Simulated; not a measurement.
**SiS2 (layers cut from the bulk crystal): the gap up the ladder of methods**

Which level of theory is worth its cost for the gap of SiS2 (layers cut from the bulk crystal)?

Calculated with an electronic-structure code; density functionals, hybrids and G0W0, plane waves, PAW.

## (1) The starting structure

The cell holds 12 atoms: 8 S and 4 Si. Its edges and angles: a = 7.683 Å, b = 5.859 Å, c = 29.500 Å, α = 90.0°, β = 90.0°, γ = 90.0°. It derives from SiS2. Vacuum lies along c.

The structure was relaxed with PBE-D3(BJ). At the settings of the band run the largest force is still 0.09 eV/Å. The runs that relaxed it are not among those shown. The Coulomb interaction is cut off across the vacuum.

## (2) PBE on the 2×4×1 mesh

Levels along a band path, at the cheap level, show where the edges lie and whether the meshes to come will hold them.

This step: DFT, PBE, plane waves, PAW; PAW set soft_1.

input.yaml

```yaml
crystal:
  lattice:
    - [7.6832864117, 0.0, 0.0]
    - [0.0, 5.8594174778, 0.0]
    - [0.0, 0.0, 29.5]
  atoms:
    - { symbol: S, position: [0.6381132461, 0.0111577225, 0.4465568586] }
    - { symbol: S, position: [0.8618867539, 0.5111577225, 0.4465568586] }
    - { symbol: S, position: [0.1117276746, 0.9868682751, 0.4538040916] }
    - { symbol: S, position: [0.3882723254, 0.4868682751, 0.4538040916] }
    - { symbol: Si, position: [0.864250612, 0.8502751784, 0.4741294159] }
    - { symbol: Si, position: [0.635749388, 0.3502751784, 0.4741294159] }
    - { symbol: Si, position: [0.364250612, 0.5209850416, 0.5258705841] }
    - { symbol: Si, position: [0.135749388, 0.0209850416, 0.5258705841] }
    - { symbol: S, position: [0.8882723254, 0.8843919449, 0.5461959084] }
    - { symbol: S, position: [0.6117276746, 0.3843919449, 0.5461959084] }
    - { symbol: S, position: [0.1381132461, 0.3601024975, 0.5534431414] }
    - { symbol: S, position: [0.3618867539, 0.8601024975, 0.5534431414] }
  periodic: [true, true, false]
kpoints:
  mp_grid: { grid: [2, 4, 1] }
  band_path:
    path: [[0, 0, 0], [0.5, 0, 0], [0.5, 0.5, 0], [0, 0.5, 0], [0, 0, 0]]
    npoints: 10
hamiltonian:
  xc: pbe
  pseudopotentials: { kind: paw, paw: { folder: soft_1 } }
scf:
  occupations: { method: fermi_dirac, width: 0.02 }
  n_extra_bands: 8
output:
  eigenvalues: true
  forces: true
  stress: true
  write_density: true
  write_potential: true
  elf: true
  volumetric_format: npy
```

On the command line:

```bash
$ dft run input.yaml --threads 4 --pin off --max-ram 17510MiB --backend cpu --events-out ev --progress --plain --runs-dir out
```

Numbers of over 12 decimals in the logs are rounded to 6 here.

What it wrote:

```text
scf.n_extra_bands = 8 over 32 filled bands (N_el = 64.0): the run solves 40 bands
Engine: dft, aarch64-unknown-linux-gnu
Pseudopotentials: kind: paw
Pseudopotential: S, paw, valence charge 6, recommended cutoff 420 eV (normal), soft_1/S.paw
Pseudopotential: Si, paw, valence charge 4, recommended cutoff 420 eV (normal), soft_1/Si.paw
Functional definition: PBE
  parameter kappa = 0.804
  parameter beta = 0.066725
  exchange = pbe_x(kappa = kappa, mu = beta*pi^2/3)
  correlation = pbe_c(beta = beta)
Crystal: 12 atoms, lattice volume = 1328.078 Å³
Basis set: ecut = 420 eV, 25893 PW (Γ), exchange–correlation on 108×80×400 points (8 copies of the dense FFT grid, shifted against one another)
Bands: 40, of which v1, the nominal top of the filled ones, is band 32 counted from 1 (31 counted from 0)
Symmetry: 4 space group operations
Space group: P21/c (ITA 14), of the structure as read, at distance tolerance 1.1e-4 Å
k-points: 6 of 8
Non-local potential: S, projectors of the file, l = 0: 2, l = 1: 2, l = 2: 1
Non-local potential: Si, projectors of the file, l = 0: 2, l = 1: 2, l = 2: 1
PAW form: soft (Blöchl's): semilocal exchange-correlation on the pseudo side does not see the compensation charge
PAW one-centre angular grid: S, 110 points (default); XC on 64 Gauss nodes
PAW one-centre angular grid: Si, 110 points (default); XC on 64 Gauss nodes
Initial density: superposition of atomic densities (neutral atoms: chi_scale 0, normalization atom)
Initial wavefunctions: pseudopotential atomic-orbital guess
Functional: x = pbe(κ = 0.804, μ = 0.219515), c = pbe(β = 0.066725)
SCF iter   1: F=—  HF=-9769.349611 eV  |F-HF|=—  |Δ(HF+E_count)|=         —  Δρ=2.02e-2  dr2=5.98e0  ethr=3.10e-3  ⟨swp⟩=18.0  Hψ=2175  notcnv=0
preconditioner: auto → Resta (q_TF=auto, 1.646 Å⁻¹)  ε∞=1.7  [insulator: Δε(μ)=3.768 eV  Ē_g=9.913 eV  σ=0.020 eV  W_gap=1.00  n_scr=100 (ndim 8)  ℏωp=8.2 eV  f_vac=0.750  D(μ)=0.00/eV (n_scr^D=0)  ε∞_Penn≈1.7  vacuum switching on, ρ_ref=7.1e-3 e/Å³]
SCF iter   2: F=—  HF=-9767.654077 eV  |F-HF|=—  |Δ(HF+E_count)|=    1.70e0  Δρ=8.61e-3  dr2=6.67e-1  ethr=3.10e-3  ⟨swp⟩=3.5  Hψ=536  notcnv=0  defer=18
SCF iter   3: F=—  HF=-9767.574248 eV  |F-HF|=—  |Δ(HF+E_count)|=   7.98e-2  Δρ=2.59e-3  dr2=9.39e-2  ethr=1.04e-3  ⟨swp⟩=4.0  Hψ=550  notcnv=0  defer=18
SCF iter   4: F=—  HF=-9767.569043 eV  |F-HF|=—  |Δ(HF+E_count)|=   5.20e-3  Δρ=8.23e-4  dr2=2.21e-2  ethr=1.47e-4  ⟨swp⟩=4.2  Hψ=565  notcnv=0  defer=18
SCF iter   5: F=—  HF=-9767.564882 eV  |F-HF|=—  |Δ(HF+E_count)|=   4.16e-3  Δρ=1.43e-4  dr2=2.61e-4  ethr=3.45e-5  ⟨swp⟩=3.3  Hψ=417  notcnv=0  defer=18
SCF iter   6: F=—  HF=-9767.564977 eV  |F-HF|=—  |Δ(HF+E_count)|=   9.53e-5  Δρ=6.36e-5  dr2=3.57e-5  ethr=4.07e-7  ⟨swp⟩=4.0  Hψ=738  notcnv=0  defer=18
SCF iter   7: F=—  HF=-9767.564963 eV  |F-HF|=—  |Δ(HF+E_count)|=   1.44e-5  Δρ=1.52e-5  dr2=6.34e-6  ethr=5.57e-8  ⟨swp⟩=2.0  Hψ=432  notcnv=0  defer=18
SCF iter   8: F=—  HF=-9767.564962 eV  |F-HF|=—  |Δ(HF+E_count)|=   7.15e-7  Δρ=4.02e-6  dr2=4.18e-7  ethr=9.91e-9  ⟨swp⟩=3.8  Hψ=585  notcnv=0  defer=18
SCF iter   9: F=-9767.564962 eV  HF=-9767.564962 eV  |F-HF|=1.72e-8  |Δ(HF+E_count)|=   4.75e-8  Δρ=1.16e-6  dr2=1.57e-8  ethr=1.56e-10  ⟨swp⟩=32.3  Hψ=3304  notcnv=0
SCF 1 converged in 9 iterations: F = -9767.564962 eV  dr2 = 1.57e-8
[...]
NSCF: frozen V_eff on 41 k-points
SCF converged after 9 iterations
Free energy (F): -9767.564962 eV
Harris-Foulkes:  -9767.564962 eV  (|F-HF|=1.72e-8)
Internal energy: -9767.564962 eV  (E = F + TS)
E sigma→0 (E₀):  -9767.564962 eV
Fermi energy:    -4.841399 eV
--- Per-component energies (eV) ---
  E_band       = -745.826363
  E_kinetic    = 1016.289055
  E_local      = -48486.694416  (includes V_loc(G=0)·N_el)
  E_nonlocal   = 363.282733
  E_hartree    = 23649.234475
  E_xc         = -937.799647
  E_vxc        = -853.240820  (∫ρ·V_xc dr)
  E_paw        = -6914.490779  (= ΣΔE_a)
  E_vpaw       = -83.929270  (= ΣTr[D̂ρ^β])
  E_aug_tail   = 0.000137  (compensation charges beyond the density's cutoff)
  E_ewald      = 21542.613480
  E_smearing   = -0.000000  (= −TS)
  E_closure    = -0.000000  (closes the sum)
  Σ components = -9767.564962   (vs F -9767.564962, Δ=0.00e0)
--- Forces (eV/Å), atoms counted from 1 ---
  atom   1  S      0.01079430     0.01227242    -0.08601076
  atom   2  S     -0.01079430     0.01227242    -0.08601076
  atom   3  S     -0.01304148    -0.00968793    -0.06803397
  atom   4  S      0.01304148    -0.00968793    -0.06803397
  atom   5  Si     0.01023878     0.00519095    -0.04460283
  atom   6  Si    -0.01023878     0.00519095    -0.04460283
  atom   7  Si     0.01023878    -0.00519095     0.04460283
  atom   8  Si    -0.01023878    -0.00519095     0.04460283
  atom   9  S      0.01304148     0.00968793     0.06803397
  atom  10  S     -0.01304148     0.00968793     0.06803397
  atom  11  S      0.01079430    -0.01227242     0.08601076
  atom  12  S     -0.01079430    -0.01227242     0.08601076
  max |Σ_I F_I| component: 3.47e-18 eV/Å
--- 2D stress c σ (N/m, compression-positive) ---
        0.947092      -0.000000       0.000000
       -0.000000       0.944888       0.000000
        0.000000       0.000000       0.000000
  P = ½ c Tr σ = 0.9460 N/m
--- Band table (eV; the first three rows and the last of 6) ---
  k-point 0: bands = [... 28 lower, -6.8133, -6.7880, -6.7291, -6.5801, -3.0273, -2.7614, -2.4205, -2.2673, ... 4 higher]
  k-point 1: bands = [... 28 lower, -7.0256, -6.9201, -6.7921, -6.7453, -2.9765, -2.7691, -2.7075, -2.2018, ... 4 higher]
  k-point 2: bands = [... 28 lower, -6.7454, -6.7454, -6.6779, -6.6779, -3.1772, -3.1772, -2.6235, -2.6235, ... 4 higher]
  k-point 5: bands = [... 28 lower, -6.8529, -6.8529, -6.5228, -6.5228, -2.4781, -2.4781, -2.3387, -2.3387, ... 4 higher]
  ° read free of the cell's end (the report's vacuum.weakly_bound_levels)
```

Run time: 30 s. Hardware: 4 threads of Arm Neoverse V1, shared host; peak memory 2.1 GiB; 1.9 min of CPU time.

The column dr2 measures how far the density is from self-consistency, as an energy; F and HF (Harris–Foulkes) agree once it is small.

Numbers from this step:

```yaml
filled_bands: 32
gap: 3.285 eV
valence_top_at: k = (0.500, 0.350, 0.000)
conduction_bottom_at: k = (0.000, 0.450, 0.000)
least_direct_gap: 3.478 eV
cell_height: 29.50 Å
thickness_between_outer_atoms: 3.153 Å
ionisation_potential_top_face: 6.483 eV
electron_affinity_top_face: 3.197 eV
```

The gap is indirect, with the least direct gap 0.19 eV higher.

## (3) HSE06 on the 2×2×1 mesh

HSE06 mixes in a quarter of exact exchange at short range. Exchange couples all pairs of k points, which makes a full band path dear, so levels are read on the mesh and at chosen points.

This step: DFT, HSE06, plane waves, PAW; PAW set soft_1.

Edit input.yaml of step 2 so:

```diff
@@ -20,19 +20,20 @@
 kpoints:
-  mp_grid: { grid: [2, 4, 1] }
+  mp_grid: { grid: [2, 2, 1] }
   band_path:
-    path: [[0, 0, 0], [0.5, 0, 0], [0.5, 0.5, 0], [0, 0.5, 0], [0, 0, 0]]
-    npoints: 10
+    path:
+      - [0.0, 0.0, 0.0]
+      - [0.5, 0.0, 0.0]
+      - [0.5, 0.5, 0.0]
+      - [0.0, 0.5, 0.0]
+      - [0.5, 0.35, 0.0]
+      - [0.0, 0.45, 0.0]
+    npoints: 1
 hamiltonian:
-  xc: pbe
+  xc: hse06
   pseudopotentials: { kind: paw, paw: { folder: soft_1 } }
 scf:
-  occupations: { method: fermi_dirac, width: 0.02 }
+  occupations: { method: fixed }
   n_extra_bands: 8
+  convergence: { dr2_threshold: 1.0e-10 }
 output:
   eigenvalues: true
-  forces: true
-  stress: true
-  write_density: true
-  write_potential: true
-  elf: true
-  volumetric_format: npy
```

What it wrote:

```text
[...]
davidson cushion auto → on  (no smearing: the cushion is to keep the highest requested band from converging to the state above it; pin scf.eigensolver.cushion to override)
Crystal: 12 atoms, lattice volume = 1328.078 Å³
Basis set: ecut = 420 eV, 25893 PW (Γ)
Bands: 40, of which v1, the nominal top of the filled ones, is band 32 counted from 1 (31 counted from 0)
[... 1 set-up line as in the run before ...]
[...]
k-points: 4
[...]
iter 1 solved again at ethr=8.83e-3 eV; its pass at ethr=1.00e-1 eV (dr2=5.65e0 eV) is discarded
[...]
SCF iter   6: F=-9767.517020 eV  HF=-9767.517090 eV  |F-HF|=7.00e-5  |Δ(HF+E_count)|=   2.16e-4  Δρ=9.82e-5  dr2=1.41e-4  ethr=3.55e-6  ⟨swp⟩=6.0  Hψ=576  notcnv=0  defer=2
SCF 1 stopped early in 6 iterations: F = -9767.517020 eV  dr2 = 1.41e-4
[...]
NSCF: frozen V_eff on 6 k-points
hybrid SCF converged: 2 outer / 14 inner (+6 warm-up), last move |dexx| = 8.71e-7 eV, tail = 5.73e-10 eV
Stability not checked: this state was not tested for a lower state beside it, because the functional holds exact exchange (a hybrid, or Hartree-Fock), whose exchange loop this test does not read (fock_operator; see scf.lower_state_search)
Free energy (F): -9774.081446 eV
Frozen-core exchange: fock
[...]
Internal energy: -9774.081446 eV  (E = F + TS)
E sigma→0 (E₀):  -9774.081446 eV
Fermi energy:    -7.271257 eV
[...]
--- Band table (eV) ---
  k-point 0: bands = [... 28 lower, -7.5648, -7.5547, -7.4360, -7.3346, -2.6557, -2.3833, -1.9457, -1.8014, ... 4 higher]
  k-point 1: bands = [... 28 lower, -7.5088, -7.5088, -7.4292, -7.4292, -2.8235, -2.8235, -2.1796, -2.1796, ... 4 higher]
  k-point 2: bands = [... 28 lower, -7.8478, -7.8478, -7.5361, -7.5361, -2.1172, -2.1172, -1.6241, -1.6241, ... 4 higher]
  k-point 3: bands = [... 28 lower, -7.6067, -7.6067, -7.2713, -7.2713, -2.0151, -2.0151, -1.9005, -1.9005, ... 4 higher]
  the weakly bound empty levels are not read free of the cell's end (exact_exchange)
```

Run time: 7 min. Hardware: 4 threads; peak memory 2.9 GiB; 27 min of CPU time.

Numbers from this step:

* gap: 4.384 eV
* valence top at: k = (0.500, 0.350, 0.000)
* conduction bottom at: k = (0.000, 0.450, 0.000)
* least direct gap: 4.588 eV
* cell height: 29.50 Å
* thickness between outer atoms: 3.153 Å
* ionisation potential (top face): 7.225 eV
* electron affinity (top face): 2.840 eV
* exact-exchange fraction: 0.25

The gap stands +1.10 eV against PBE.

## (4) PBE0 on the 2×2×1 mesh

PBE0 keeps its quarter of exact exchange at all distances, which suits crystals with ε∞ near 4 best.

This step: DFT, PBE0, plane waves, PAW; PAW set soft_1.

Edit input.yaml of step 3 so:

```diff
@@ -31,3 +31,3 @@
 hamiltonian:
-  xc: hse06
+  xc: pbe0
   pseudopotentials: { kind: paw, paw: { folder: soft_1 } }
@@ -36,4 +36,7 @@
   n_extra_bands: 8
-  convergence: { dr2_threshold: 1.0e-10 }
 output:
   eigenvalues: true
+  write_density: true
+  write_potential: true
+  elf: true
+  volumetric_format: npy
```

What it wrote:

```text
[...]
Crystal: 12 atoms, lattice volume = 1328.078 Å³
Basis set: ecut = 420 eV, 25893 PW (Γ)
Bands: 40, of which v1, the nominal top of the filled ones, is band 32 counted from 1 (31 counted from 0)
[... 1 set-up line as in the run before ...]
[...]
k-points: 4
[...]
SCF iter   6: F=-9767.519674 eV  HF=-9767.519743 eV  |F-HF|=6.98e-5  |Δ(HF+E_count)|=   2.15e-4  Δρ=9.81e-5  dr2=1.41e-4  ethr=3.55e-6  ⟨swp⟩=6.0  Hψ=576  notcnv=0  defer=2
[...]
--- Band table (eV) ---
  k-point 0: bands = [... 28 lower, -7.9503, -7.9445, -7.8158, -7.7193, -2.2949, -2.0210, -1.5842, -1.4518, ... 4 higher]
  k-point 1: bands = [... 28 lower, -7.8963, -7.8963, -7.8172, -7.8172, -2.4686, -2.4686, -1.8135, -1.8135, ... 4 higher]
  k-point 2: bands = [... 28 lower, -8.2358, -8.2358, -7.9253, -7.9253, -1.7511, -1.7511, -1.2553, -1.2553, ... 4 higher]
  k-point 3: bands = [... 28 lower, -7.9934, -7.9934, -7.6569, -7.6569, -1.6473, -1.6473, -1.5369, -1.5369, ... 4 higher]
  the weakly bound empty levels are not read free of the cell's end (exact_exchange)
[key lines of the parts left out:]
Free energy (F): -9776.366017 eV
Fermi energy:    -7.656899 eV
```

Elapsed: 7 min, on 4 threads; peak memory 2.9 GiB.

This step gave:

| Item | Value |
| --- | --- |
| gap | 5.109 eV |
| valence top at | k = (0.500, 0.350, 0.000) |
| conduction bottom at | k = (0.000, 0.450, 0.000) |
| least direct gap | 5.325 eV |
| ionisation potential (top face) | 7.599 eV |
| electron affinity (top face) | 2.490 eV |

The gap stands +1.82 eV against PBE.

## (5) G0W0@PBE, 2×2×1 mesh, 910 empty bands, screening to 45 eV, PAW set soft_1 files

G0W0 replaces the xc potential by the self-energy, built once from these orbitals. Only a window of levels is corrected, while the sums run over the empty bands that the input names. This step takes PAW set soft_1 files.

This step: G0W0 on PBE, plane waves, PAW; PAW set soft_1.

Edit input.yaml of step 4 so:

```diff
@@ -21,13 +21,4 @@
   mp_grid: { grid: [2, 2, 1] }
-  band_path:
-    path:
-      - [0.0, 0.0, 0.0]
-      - [0.5, 0.0, 0.0]
-      - [0.5, 0.5, 0.0]
-      - [0.0, 0.5, 0.0]
-      - [0.5, 0.35, 0.0]
-      - [0.0, 0.45, 0.0]
-    npoints: 1
 hamiltonian:
-  xc: pbe0
+  xc: pbe
   pseudopotentials: { kind: paw, paw: { folder: soft_1 } }
@@ -35,8 +26,8 @@
   occupations: { method: fixed }
-  n_extra_bands: 8
-output:
-  eigenvalues: true
-  write_density: true
-  write_potential: true
-  elf: true
-  volumetric_format: npy
+  convergence: { dr2_threshold: 1.0e-10 }
+gw:
+  n_empty_bands: 910
+  ecut_chi: 45.0
+  qp_bands: [v4, c4]
+  qp_kpoints: band_edges
+  screening: { model: contour_deformation }
```

What it wrote:

```text
[...]
Crystal: 12 atoms, lattice volume = 1328.078 Å³
Basis set: ecut = 420 eV, 25893 PW (Γ)
Bands: 44, of which v1, the nominal top of the filled ones, is band 32 counted from 1 (31 counted from 0)
[... 1 set-up line as in the run before ...]
[...]
k-points: 4
[...]
3    32     -6.5199   -17.9915     2.3083   -14.8204  0.7689    -7.3959    -7.3827  root *
     3    33     -2.4768    -8.6248    -3.3252   -13.3881  0.7926    -1.0021    -1.0385  root *
     3    34     -2.4768    -8.6248    -3.3252   -13.3881  0.7926    -1.0021    -1.0385  root *
     3    35     -2.3383    -8.1382    -3.5023   -13.0160  0.7928    -0.9300    -0.9629  root *
     3    36     -2.3383    -8.1382    -3.5023   -13.0160  0.7928    -0.9300    -0.9629  root *
[key lines of the parts left out:]
SCF converged after 11 iterations
Free energy (F): -9767.533089 eV
Fermi energy:    -6.519902 eV
```

It took 9.9 min on 4 threads; peak memory 12 GiB; 39 min of CPU time.

Numbers from this step:

```
bands summed                                 : 942
plane waves in the screening matrix          : 923
G0W0 gap on the mesh                         : 5.436 eV
k of the valence top                         : -0.5, -0.5, 0
k of the conduction bottom                   : 0, -0.5, 0
starting gap on the mesh                     : 3.344 eV
least direct G0W0 gap on the computed points : 5.590 eV
```

The gap on the mesh goes from 3.34 eV to 5.44 eV, a correction of +2.09 eV. Between the two edge states, bare exchange in place of the xc potential would open the gap by 7.70 eV, and correlation takes back 5.60 eV. The start differs from the 3.29 eV found before because this mesh misses an edge.

## (6) All levels together

Times are wall times on 4 threads of Arm Neoverse V1, shared host, good to a factor of about two. G0W0 rows are gaps on the mesh, lowered by the amount that the mesh misses the start's edges, a rough step that assumes the same correction there, and left as they are where G0W0 moved an edge. Each GW time includes its own self-consistent start, and the row with a band path holds that path's cost.

```tsv
level	mesh	empty bands, cutoff	gap (eV)	least direct gap (eV)	time
PBE	2×4×1	-	3.29	3.48	30 s
HSE06	2×2×1	-	4.38	4.59	7 min
PBE0	2×2×1	-	5.11	5.33	7 min
G0W0@PBE	2×2×1	910, 45 eV	5.38	-	9.9 min
```

## (7) Outcome

```
PBE              : 3.29 eV
HSE06            : 4.38 eV
PBE0             : 5.11 eV
G0W0@PBE         : 5.38 eV (942 bands)
how G0W0 is read : gap on the mesh, lowered by the amount that the mesh misses the start's edges, a rough step that assumes the same correction there
known limits     : not at the basis limit; coarse mesh for a sheet
```

**Reading.** No functional comes within 0.25 eV of G0W0@PBE. Of the functionals, PBE0 lies nearest G0W0@PBE (−0.27 eV). PBE0 lies 0.72 eV above HSE06, from the long-range exchange that HSE06 screens away. Bands and cutoff are finite, so the gap is not at the basis limit. The miss can reach some tenths of an eV and take either sign; the mesh is an error of its own. Mesh or cutoff lie under what a gap needs, so these runs test behaviour and cost; their gaps are not to be quoted. The mesh in the plane is coarse for a sheet; gap and any exciton binding can still move on denser ones.

[Paths, hosts, dates, memory and timing lines, banners, echoed tables and standing remarks are left out of the program output.]

[Logs are printed without paths, hosts, clocks, repeated set-up lines and the standing remarks that a program may print on its own settings, such as how far it seeks lower states.]

[Runs of the session that timed out or met a known fault of the program may be left out.]

[Cells called generated may have been cut or substituted from an entry of the Crystallography Open Database or the Materials Project.]

[Hosts, paths, dates, database ids (printed as entryN), source tags and the programs' standing remarks are cut or masked in the printed files.]
